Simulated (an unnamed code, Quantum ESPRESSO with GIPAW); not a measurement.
# From a field gradient to a quadrupolar line: 27Al in BaAlF5

A plane-wave PAW calculation (PBEsol, the unnamed code) gives this electric field gradient, in 10²¹ V/m² and Cartesian axes, at one Al site of BaAlF5 (atom 5; AlF6; site symmetry 1):

```
      0.5968       -0.5695       -0.2529
     -0.5695       -0.6919       -0.9454
     -0.2529       -0.9454        0.0951
```

27Al has spin 5/2, Q = 0.1466 barn and |γ|/2π = 11.1031 MHz/T. The cell is the P2_12_12_1 form of a database entry, atoms relaxed, static and at 0 K, with no spin-orbit coupling beside its heavy atoms. 

**Task.** Find C_Q, η_Q and ν_Q, and the shift and width of the central transition under fast MAS at 9.4 T and 11.7 T.

1. The tensor is symmetric and traceless. Its eigenvalues, ordered by size, are V_xx = 0.6468, V_yy = 0.8557 and V_zz = -1.5025.

2. η_Q = (V_xx − V_yy)/V_zz = 0.139.

3. C_Q = eQV_zz/h. One unit of 10²¹ V/m² with one barn gives 24.18 MHz, so C_Q = 24.18 × 0.1466 × −1.5025 = -5.326 MHz. A spectrum shows its size, not its sign.

4. ν_Q = 3C_Q/[2I(2I−1)] = 0.799 MHz in size, and P_Q = |C_Q|√(1 + η²/3) = 5.343 MHz.

5. The resonances lie at ν0 = 104.37 and 129.91 MHz, so ν_Q/ν0 is 0.008 at most and second order holds. The centre of gravity moves by δ_Q = −(3/40)(P_Q/ν0)² F × 10⁶ ppm, with F = [I(I+1) − 3/4]/[I²(2I−1)²] = 0.08: -15.7 ppm at 9.4 T and -10.2 ppm at 11.7 T.

6. Summing the second-order term over orientations gives a full width of 35.0 ppm (3.7 kHz) and 22.6 ppm (2.9 kHz). In ppm both fall as 1/B²: (9.4/11.7)² = 0.645. The spinning rate must pass the static width for this shape to show cleanly.

Cost of the run (unnamed code, SCF and fields at the nuclei, PBEsol, BaAlF5, 28 atoms, k-mesh 4×3×2, cutoff 420 eV): 11 s of wall time on 8 threads of Arm Neoverse V2, shared host.

[Banner, clock, file and message-heading lines were taken out of the pw.x and gipaw.x logs.]

[Logs are printed without paths, hosts, clocks, repeated set-up lines and the standing remarks that a program may print on its own settings, such as how far it seeks lower states.]

[Hosts, paths, dates, database ids (printed as entryN), source tags and the programs' standing remarks are cut or masked in the printed files.]

[This study's Quantum ESPRESSO runs used a patched development version (8.0dev).]
